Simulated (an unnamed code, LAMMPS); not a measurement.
# Glassy 62SiO2-24Al2O3-10K2O-5Er2O3 (mol %) (75 atoms): cost and accuracy of settings

Aim: see how far forces, energy and pressure of glassy 62SiO2-24Al2O3-10K2O-5Er2O3 (mol %) (75 atoms) move when the settings change, and what each change costs. A setting counts as converged where the r.m.s. difference of forces stays under 1 % of the r.m.s. force.

Program: the unnamed code. Level of theory: Kohn-Sham DFT, PBE, PAW (set soft_2), plane waves. Results are calculated unless marked as measured.

In doubt: a part-filled 4f shell, where there is one, can sit in one of many states (step 3), so energies may not be the lowest and differences between runs may mislead; derivatives with an open 4f shell can jump between states (step 3), which bears on forces and vibrations.

### Step 1. The starting structure

The cell holds 75 atoms: 13 Si, 10 Al, 4 K, 2 Er and 46 O. Cell: a = 9.877 Å, b = 9.877 Å, c = 9.877 Å, α = 90.0°, β = 90.0°, γ = 90.0°. 75 atoms (13 Si, 10 Al, 4 K, 2 Er, 46 O) placed at random at 2.94 g/cm³, melted at 4000 K for 10 ps at fixed volume with the Morse and Coulomb pair potential with partial charges (Pedone, Malavasi, Menziani, Cormack and Segre, J. Phys. Chem. B 110, 11780 (2006)). Quenched from 4000 K to 300 K at 50 K/ps and fixed volume, held 10 ps at zero pressure.

What the set-up can't give: The quench rate of 50 K/ps is orders of magnitude faster than experiment, which tends to freeze in extra defects. The starting topology of bonds comes from the classical model, and needn't be the one that DFT or experiment would give. Without a Hubbard term or exact exchange, open shells on Er are likely too delocalised. Only the Γ point is sampled, in a cell whose shortest periodic width is 10 Å. The levels lack spin–orbit coupling, which is large for the heavy elements here.

### Step 2. Making the structure

A classical potential supplies the starting structure, since it reaches far longer times than DFT.

This step: classical MD, Morse and Coulomb pair potential with partial charges (Pedone, Malavasi, Menziani, Cormack and Segre, J. Phys. Chem. B 110, 11780 (2006)) (LAMMPS 22 Jul 2025 - Update 4).

Input file in.lmp:

```
# melt-quench of Si13Al10K4Er2O46
units metal
atom_style charge
boundary p p p
region box block 0 10.1724 0 10.1724 0 10.1724
create_box 5 box
mass 1 28.0850   # Si
mass 2 26.9815   # Al
mass 3 39.0983   # K
mass 4 167.2590   # Er
mass 5 15.9990   # O
create_atoms 1 random 13 340754 NULL overlap 1.5 maxtry 2000
create_atoms 2 random 10 340761 NULL overlap 1.5 maxtry 2000
create_atoms 3 random 4 340768 NULL overlap 1.5 maxtry 2000
create_atoms 4 random 2 340775 NULL overlap 1.5 maxtry 2000
create_atoms 5 random 46 340782 NULL overlap 1.5 maxtry 2000
pair_style hybrid/overlay pedone 5.5 coul/long 8.0
pair_coeff * * coul/long
pair_coeff 1 5 pedone 0.340554 2.006700 2.100000 1   # Si-O
pair_coeff 2 5 pedone 0.361581 1.900442 2.164818 0.9   # Al-O
pair_coeff 3 5 pedone 0.011612 2.062605 3.305308 5   # K-O
pair_coeff 4 5 pedone 0.040448 2.294078 2.837722 3   # Er-O
pair_coeff 5 5 pedone 0.042395 1.379316 3.618701 22   # O-O
set type 1 charge 2.4
set type 2 charge 1.8
set type 3 charge 0.6
set type 4 charge 1.8
set type 5 charge -1.2
kspace_style pppm 1.0e-4
neigh_modify delay 0 every 1 check yes
thermo_style custom step time temp pe press density
thermo_modify norm yes
timestep 0.002
thermo 100
# [... 15 lines left out ...]
fix md all nvt temp 4000 300 0.2
run 37000 post no
unfix md
thermo 1666
fix md all npt temp 300 300 0.2 iso 0 0 2
run 5000 post no
unfix md
write_dump all custom glass.dump id type xs ys zs modify sort id
```

On the command line:

```console
$ lmp -in in.lmp -log none -nocite
```

Numbers of over 12 decimals in the logs are rounded to 6 here.

The log of the run:

```text
LAMMPS (22 Jul 2025 - Update 4)
Created orthogonal box = (0 0 0) to (10.1724 10.1724 10.1724)
Created 13 atoms
Created 10 atoms
Created 4 atoms
Created 2 atoms
Created 46 atoms
PPPM initialization ...
  G vector (1/distance) = 0.3886853
  grid = 12 12 12
  estimated relative force accuracy = 4.0784404e-05
   Step          Time           Temp          PotEng         Press         Density
         0   0              0             -3.4991401      500623.61      2.9370297
        79   0.158          0             -14.526295     -33949.428      2.9370297
Minimization stats:
[... 18 lines left out ...]
[... 1 line left out ...]
   Step          Time           Temp          PotEng         Press         Density
[... 12 lines left out ...]
   Step          Time           Temp          PotEng         Press         Density
[... 1 line left out ...]
     43316   86.632         309.83533     -14.72752       866.35811      3.1258885
     44982   89.964         320.84355     -14.724737      2172.4454      3.1491081
     46648   93.296         232.56807     -14.730693     -8323.1329      3.1673256
     48000   96             267.51789     -14.732323      5209.826       3.2087383
```

### Step 3. Plane-wave single point

This run is the reference for what follows, at a cutoff of 420 eV.

Input file input.yaml:

```yaml
crystal:
  lattice:
    - [9.87677, 0.0, 0.0]
    - [0.0, 9.87677, 0.0]
    - [0.0, 0.0, 9.87677]
  atoms:
    - { symbol: Si, position: [0.69664, 0.97612, 0.42239] }
    - { symbol: Si, position: [0.58959, 0.30559, 0.08184] }
    - { symbol: Si, position: [0.91338, 0.2041, 0.46107] }
    - { symbol: Si, position: [0.24294, 0.47174, 0.86075] }
    - { symbol: Si, position: [0.9842, 0.83649, 0.65382] }
    - { symbol: Si, position: [0.27425, 0.24049, 0.64086] }
    - { symbol: Si, position: [0.10689, 0.96416, 0.3775] }
    - { symbol: Si, position: [0.22694, 0.441, 0.40866] }
    - { symbol: Si, position: [0.51502, 0.1579, 0.81459] }
    - { symbol: Si, position: [0.92629, 0.25767, 0.77573] }
    - { symbol: Si, position: [0.40711, 0.93736, 0.33208] }
    - { symbol: Si, position: [0.48258, 0.63896, 0.44892] }
    - { symbol: Si, position: [0.28332, 0.29262, 0.13168] }
    - { symbol: Al, position: [0.22841, 0.9439, 0.75065] }
    - { symbol: Al, position: [0.5708, 0.8708, 0.66255] }
    - { symbol: Al, position: [0.94043, 0.58471, 0.82449] }
    - { symbol: Al, position: [0.69103, 0.58791, 0.22126] }
    - { symbol: Al, position: [0.76543, 0.03883, 0.12856] }
    - { symbol: Al, position: [0.3444, 0.96038, 0.01848] }
    - { symbol: Al, position: [0.76552, 0.00637, 0.82648] }
    - { symbol: Al, position: [0.59273, 0.79636, 0.99339] }
    - { symbol: Al, position: [0.08279, 0.08848, 0.00522] }
    - { symbol: Al, position: [0.42248, 0.7197, 0.7884] }
    - { symbol: K, position: [0.93323, 0.3755, 0.11655] }
    - { symbol: K, position: [0.5694, 0.31696, 0.43571] }
    - { symbol: K, position: [0.26492, 0.66068, 0.17535] }
    - { symbol: K, position: [0.64021, 0.50353, 0.78486] }
    - { symbol: Er, position: [0.9125, 0.79506, 0.12927], spin: 3.0 }
    - { symbol: Er, position: [0.90059, 0.56202, 0.46692], spin: 3.0 }
    - { symbol: O, position: [0.92325, 0.02887, 0.07123] }
    - { symbol: O, position: [0.88015, 0.92799, 0.73861] }
    - { symbol: O, position: [0.6171, 0.58786, 0.38525] }
    - { symbol: O, position: [0.08148, 0.87568, 0.24617] }
    - { symbol: O, position: [0.63069, 0.45454, 0.11536] }
    - { symbol: O, position: [0.68057, 0.86799, 0.53628] }
    - { symbol: O, position: [0.03819, 0.21487, 0.89242] }
    - { symbol: O, position: [0.42122, 0.08181, 0.91443] }
    - { symbol: O, position: [0.2671, 0.98003, 0.40431] }
    - { symbol: O, position: [0.87716, 0.34399, 0.40117] }
    - { symbol: O, position: [0.60669, 0.77216, 0.81474] }
    - { symbol: O, position: [0.68748, 0.9542, 0.98792] }
    - { symbol: O, position: [0.2136, 0.39292, 0.25616] }
    - { symbol: O, position: [0.88526, 0.69226, 0.94312] }
    - { symbol: O, position: [0.18731, 0.96221, 0.93629] }
    - { symbol: O, position: [0.48886, 0.66295, 0.61004] }
    - { symbol: O, position: [0.94962, 0.22678, 0.61683] }
    - { symbol: O, position: [0.53644, 0.01769, 0.39543] }
    - { symbol: O, position: [0.11372, 0.52268, 0.46785] }
    - { symbol: O, position: [0.25821, 0.29626, 0.49216] }
    - { symbol: O, position: [0.41618, 0.79607, 0.96752] }
    - { symbol: O, position: [0.01167, 0.88139, 0.50164] }
    - { symbol: O, position: [0.39042, 0.88323, 0.70787] }
    - { symbol: O, position: [0.20016, 0.15909, 0.11642] }
    - { symbol: O, position: [0.60931, 0.03771, 0.75078] }
    - { symbol: O, position: [0.79697, 0.17603, 0.82554] }
    - { symbol: O, position: [0.92064, 0.67831, 0.6656] }
    - { symbol: O, position: [0.43448, 0.22772, 0.69185] }
    - { symbol: O, position: [0.37002, 0.52603, 0.41505] }
    - { symbol: O, position: [0.27612, 0.3913, 0.0013] }
    - { symbol: O, position: [0.43921, 0.27331, 0.15592] }
    - { symbol: O, position: [0.12452, 0.8213, 0.71844] }
    - { symbol: O, position: [0.2258, 0.35906, 0.74233] }
    - { symbol: O, position: [0.02969, 0.11041, 0.38029] }
    - { symbol: O, position: [0.86136, 0.6102, 0.25402] }
    - { symbol: O, position: [0.62999, 0.71911, 0.13294] }
    - { symbol: O, position: [0.43371, 0.78234, 0.3772] }
    - { symbol: O, position: [0.88599, 0.41923, 0.7876] }
    - { symbol: O, position: [0.76256, 0.9322, 0.27537] }
    - { symbol: O, position: [0.56271, 0.28533, 0.91444] }
    - { symbol: O, position: [0.69982, 0.20155, 0.13374] }
    - { symbol: O, position: [0.36034, 0.57067, 0.82648] }
    - { symbol: O, position: [0.39607, 0.96526, 0.17726] }
    - { symbol: O, position: [0.20574, 0.09816, 0.68057] }
    - { symbol: O, position: [0.77824, 0.10513, 0.46693] }
    - { symbol: O, position: [0.10133, 0.54569, 0.87772] }
magnetization:
  spin_polarized: true
kpoints:
  mp_grid: { grid: [1, 1, 1] }
hamiltonian:
  xc: pbe
scf:
  occupations: { method: gaussian, width: 0.05 }
output:
  forces: true
  stress: true
  populations: intrinsic
  dos:
    method: { smearing: { sigma: 0.1 } }
    de: 0.1
    projected: { site_lists: { Al: [Al], Er: [Er], K: [K], O: [O], Si: [Si] } }
  eigenvalues: true
  write_density: true
  write_potential: true
  volumetric_format: npy
```

On the command line:

```console
$ dft run input.yaml --threads 4 --pin off --max-ram 8192MiB --backend cpu --events-out ev --progress --plain --runs-dir out
```

The log of the run:

```text
Warning: where this run starts from atoms, the 4f shell of Er (site 27, from 0) starts with a moment of 2.52 μB, by Hund's first rule and in the place of the 3.00 μB that the deck gives it, the electrons of either spin spread evenly over its orbitals. The first iterations hold it so, then one of them chooses the order of the orbitals in the run's own bands; [...]
Warning: where this run starts from atoms, the 4f shell of Er (site 28, from 0) starts with a moment of 2.52 μB, by Hund's first rule and in the place of the 3.00 μB that the deck gives it, the electrons of either spin spread evenly over its orbitals. The first iterations hold it so, then one of them chooses the order of the orbitals in the run's own bands; [...]
Er: projections on atomic orbitals take those of the free atom [Kr 4d10] 4f12 5s2 5p6 5d0 6s2, of charge +0.00 (hamiltonian.pseudopotentials.projection_atoms); the dataset's partial waves leave at most 1.3e-4 of an orbital's norm unspanned inside its sphere
Engine: dft, aarch64-unknown-linux-gnu
Pseudopotentials: kind: paw
Pseudopotential: Si, paw, valence charge 4, recommended cutoff 420 eV (normal), Si.paw
Pseudopotential: Al, paw, valence charge 3, recommended cutoff 420 eV (normal), Al.paw
Pseudopotential: K, paw, valence charge 9, recommended cutoff 420 eV (normal), K.paw
Pseudopotential: Er, paw, valence charge 22, recommended cutoff 420 eV (normal), Er.paw
Pseudopotential: O, paw, valence charge 6, recommended cutoff 420 eV (normal), O.paw
Functional definition: PBE
  parameter kappa = 0.804
  parameter beta = 0.066725
  exchange = pbe_x(kappa = kappa, mu = beta*pi^2/3)
  correlation = pbe_c(beta = beta)
Crystal: 75 atoms, lattice volume = 963.485 Å³
Basis set: ecut = 420 eV, 18853 PW (Γ), exchange–correlation on 144×144×144 points (8 copies of the dense FFT grid, shifted against one another)
Bands: 297, of which v1, the nominal top of the filled ones, is band 219 counted from 1 (218 counted from 0)
Symmetry: 1 space group operations
Space group: P1 (ITA 1), of the structure as read, at distance tolerance 9.9e-5 Å
Magnetic group: BNS 1.1 (UNI 1), of the structure as read, at distance tolerance 9.9e-5 Å
k-points: 1
Non-local potential: Si, projectors of the file, l = 0: 2, l = 1: 2, l = 2: 2
Non-local potential: Al, projectors of the file, l = 0: 2, l = 1: 2, l = 2: 1
Non-local potential: K, projectors of the file, l = 0: 3, l = 1: 2, l = 2: 2
Non-local potential: Er, projectors of the file, l = 0: 3, l = 1: 2, l = 2: 2, l = 3: 3
Non-local potential: O, projectors of the file, l = 0: 2, l = 1: 2, l = 2: 1
PAW form: soft (Blöchl's): semilocal exchange-correlation on the pseudo side does not see the compensation charge
PAW one-centre angular grid: Si, 110 points (default); XC on 64 Gauss nodes
PAW one-centre angular grid: Al, 110 points (default); XC on 64 Gauss nodes
PAW one-centre angular grid: K, 110 points (default); XC on 64 Gauss nodes
PAW one-centre angular grid: Er, 590 points (default); XC on 64 Gauss nodes
PAW one-centre angular grid: O, 110 points (default); XC on 64 Gauss nodes
Initial density: superposition of atomic densities (chi_scale 0.1, normalization cell, long waves kept whole (reshape's long-wave potential 1.46 eV rms))
Initial wavefunctions: pseudopotential atomic-orbital guess
Functional: x = pbe(κ = 0.804, μ = 0.219515), c = pbe(β = 0.066725)
SCF iter   1: F=—  HF=-70301.412510 eV  |F-HF|=—  |Δ(HF+E_count)|=         —  Δρ=1.59e-1 (↑8.50e-2 ↓1.59e-1)  dr2=1.65e3  dr2_m=2.51e1  M=1.920 μB ∫|m|=2.061 μB  β_m=0.30  ethr=3.10e-3  ⟨swp⟩=7.0  Hψ=3133  notcnv=0  defer=118
preconditioner: auto → Resta (q_TF=auto, 2.392 Å⁻¹)  ε∞=3.7  [insulator: Δε(μ)=0.134 eV  Ē_g=14.909 eV  σ=0.050 eV  W_gap=0.94  n_scr=250 (ndim 8)  ℏωp=24.3 eV  f_vac=0.011  D(μ)=5.23/eV (n_scr^D=18)  ε∞_Penn≈3.7]
[...]
SCF iter  53: F=—  HF=-70154.288801 eV  |F-HF|=—  |Δ(HF+E_count)|=   1.81e-6  Δρ=1.83e-6 (↑1.16e-6 ↓1.83e-6)  dr2=1.34e-7  dr2_m=4.11e-9  M=5.990 μB ∫|m|=6.032 μB  β_m=1.00  ethr=1.94e-11  ⟨swp⟩=3.0  Hψ=1448  notcnv=0  defer=143
SCF iter  54: F=—  HF=-70154.288801 eV  |F-HF|=—  |Δ(HF+E_count)|=   7.57e-8  Δρ=1.51e-6 (↑1.13e-6 ↓1.51e-6)  dr2=8.82e-8  dr2_m=2.20e-9  M=5.990 μB ∫|m|=6.032 μB  β_m=1.00  ethr=1.94e-11  ⟨swp⟩=2.5  Hψ=1041  notcnv=0  defer=143
SCF iter  55: F=—  HF=-70154.288801 eV  |F-HF|=—  |Δ(HF+E_count)|=   1.07e-7  Δρ=1.75e-6 (↑1.08e-6 ↓1.75e-6)  dr2=6.86e-8  dr2_m=3.25e-9  M=5.990 μB ∫|m|=6.032 μB  β_m=1.00  ethr=1.94e-11  ⟨swp⟩=2.5  Hψ=1037  notcnv=0  defer=143
SCF iter  56: F=—  HF=-70154.288801 eV  |F-HF|=—  |Δ(HF+E_count)|=   1.14e-7  Δρ=1.39e-6 (↑1.11e-6 ↓1.39e-6)  dr2=3.94e-8  dr2_m=1.82e-9  M=5.990 μB ∫|m|=6.032 μB  β_m=1.00  ethr=1.57e-11  ⟨swp⟩=2.0  Hψ=1034  notcnv=0  defer=143
SCF iter  57: F=-70154.288801 eV  HF=-70154.288801 eV  |F-HF|=7.84e-8  |Δ(HF+E_count)|=   1.63e-7  Δρ=2.35e-6 (↑5.60e-7 ↓2.35e-6)  dr2=7.86e-8  dr2_m=1.09e-8  M=5.990 μB ∫|m|=6.032 μB  ethr=8.99e-12  ⟨swp⟩=19.0  Hψ=5696  notcnv=0
SCF 1 converged in 57 iterations: F = -70154.288801 eV  dr2 = 7.86e-8
[...]
SCF converged after 57 iterations
Magnetization: 5.9903 μB (221.9951 up, 216.0049 down)
Absolute magnetization: 6.0230 μB (∫|ρ↑−ρ↓|, with the PAW one-centre terms)
Spin contamination: 0.0089 ħ² per cell (⟨S²⟩ above its minimum at these occupations)
Per-site moments (μB) at R_I (Å): [(0.000103418, 0.643167), (5.73844025387355e-6, 0.644168), (9.568707112678373e-6, 0.637306), (4.733040258470066e-5, 0.640880), (-3.115158693954294e-5, 0.632431), [...]
Free energy (F): -70154.288801 eV
Harris-Foulkes:  -70154.288801 eV  (|F-HF|=7.84e-8)
Internal energy: -70154.283617 eV  (E = F + TS)
E sigma→0 (E₀):  -70154.286209 eV
Entropy (-TS):   -0.005184 eV (-0.069 meV/atom)
Fermi energy:    4.929660 eV
--- Per-component energies (eV) ---
  E_band       = -1534.221036
  E_kinetic    = 10873.481547
  E_local      = -34967.055473  (includes V_loc(G=0)·N_el)
  E_nonlocal   = 3986.060588
  E_hartree    = 13555.152184
  E_xc         = -5504.411292
  E_vxc        = -6428.163705  (∫ρ·V_xc dr)
  E_paw        = -36020.583870  (= ΣΔE_a)
  E_vpaw       = -2108.988035  (= ΣTr[D̂ρ^β])
  E_aug_tail   = 0.117690  (compensation charges beyond the density's cutoff)
  E_ewald      = -22077.044990
  E_smearing   = -0.005184  (= −TS)
  E_closure    = 0.000000  (closes the sum)
  Σ components = -70154.288801   (vs F -70154.288801, Δ=0.00e0)
--- Forces (eV/Å), atoms counted from 1 ---
  atom   1  Si    -0.58601309     0.08773740    -2.47045613
  atom   2  Si    -2.36317517    -1.81801328    -1.78494636
  atom   3  Si     0.92943647    -3.42356497     0.60008703
  atom   4  Si    -1.91710545    -2.17362818    -0.14237754
  atom   5  Si    -2.56658894    -0.80827329     0.48314390
  atom   6  Si     0.00583971    -0.71475576     3.22230700
  atom   7  Si    -2.10350909    -0.23214016     1.64666184
  atom   8  Si     3.75646291    -3.07448024     0.86883724
  atom   9  Si    -0.31049020     0.66781655     0.97166760
  atom  10  Si     0.52432550     0.36443574     1.64367713
  atom  11  Si     0.51820859    -0.13592237     1.24712432
  atom  12  Si    -2.46989844     2.46893650     1.59749808
  atom  13  Si    -0.97892516     2.41771521    -0.13591084
  atom  14  Al     2.12513421     2.26283019     1.39604932
[...]
atom  74  O      0.24360512     1.91858789     0.48934830
  atom  75  O      0.42240204     0.59483413     0.76731464
  max |Σ_I F_I| component: 1.08e-4 eV/Å
--- Stress (GPa, compression-positive) ---
       10.939646       0.148488       1.355690
        0.148450       8.346745      -0.671646
        1.355705      -0.671578       6.672272
  P = ⅓ Tr σ = 8.6529 GPa (86.529 kbar)
--- Band table (eV) ---
  k-point 0 ↑: bands = ["-44.5564", "-43.8292", "-24.0777", "-24.0225", [... 281 levels ...], "14.5593", "14.5752", "14.6401", "14.7281", "14.7644", "14.7755", "14.8444", "14.9032", "15.0114", "15.0371", "15.0585", "15.0795"]
  k-point 0 ↓: bands = ["-43.2998", "-42.5724", "-24.0777", "-24.0226", [... 281 levels ...], "14.5733", "14.5990", "14.6763", "14.7553", "14.7816", "14.7933", "14.8650", "14.9130", "15.0229", "15.0562", "15.0801", "15.0967"]
--- intrinsic populations: 75 sites ---
  site symbol       q [e]    m [muB]
     0     Si      2.2634     0.0001
     1     Si      2.2916    -0.0000
     2     Si      2.2821    -0.0002
[...]
74      O      6.9496     0.0040
  spilling = 0.000000 (of n_electrons = 438.000000)
```

Wall time 2.2 min (4 threads of Arm Neoverse V2, shared host); peak memory 2 GiB; 8.6 min of CPU time.

The program notes that the stability of the SCF solution was not settled. Further notices: open shell even start.

Numbers from this run:

- free energy: -70154.2888 eV
- free energy per atom: -935.3905 eV/atom
- SCF cycles: 57
- pressure: 8.653 GPa
- r.m.s. force component: 1.258 eV/Å
- longest force: 5.017 eV/Å
- Fermi energy: 4.93 eV
- levels partly filled by over 2 per cent: 2
- total moment: 5.99 μB
- absolute moment: 6.023 μB

The r.m.s. force component of 1.3 eV/Å and the pressure of 8.7 GPa set the scale for the differences below.

[end of part 1 of 4]

[Logs are printed without paths, hosts, clocks, repeated set-up lines and the standing remarks that a program may print on its own settings, such as how far it seeks lower states.]

[Hosts, paths, dates, database ids (printed as entryN), source tags and the programs' standing remarks are cut or masked in the printed files.]
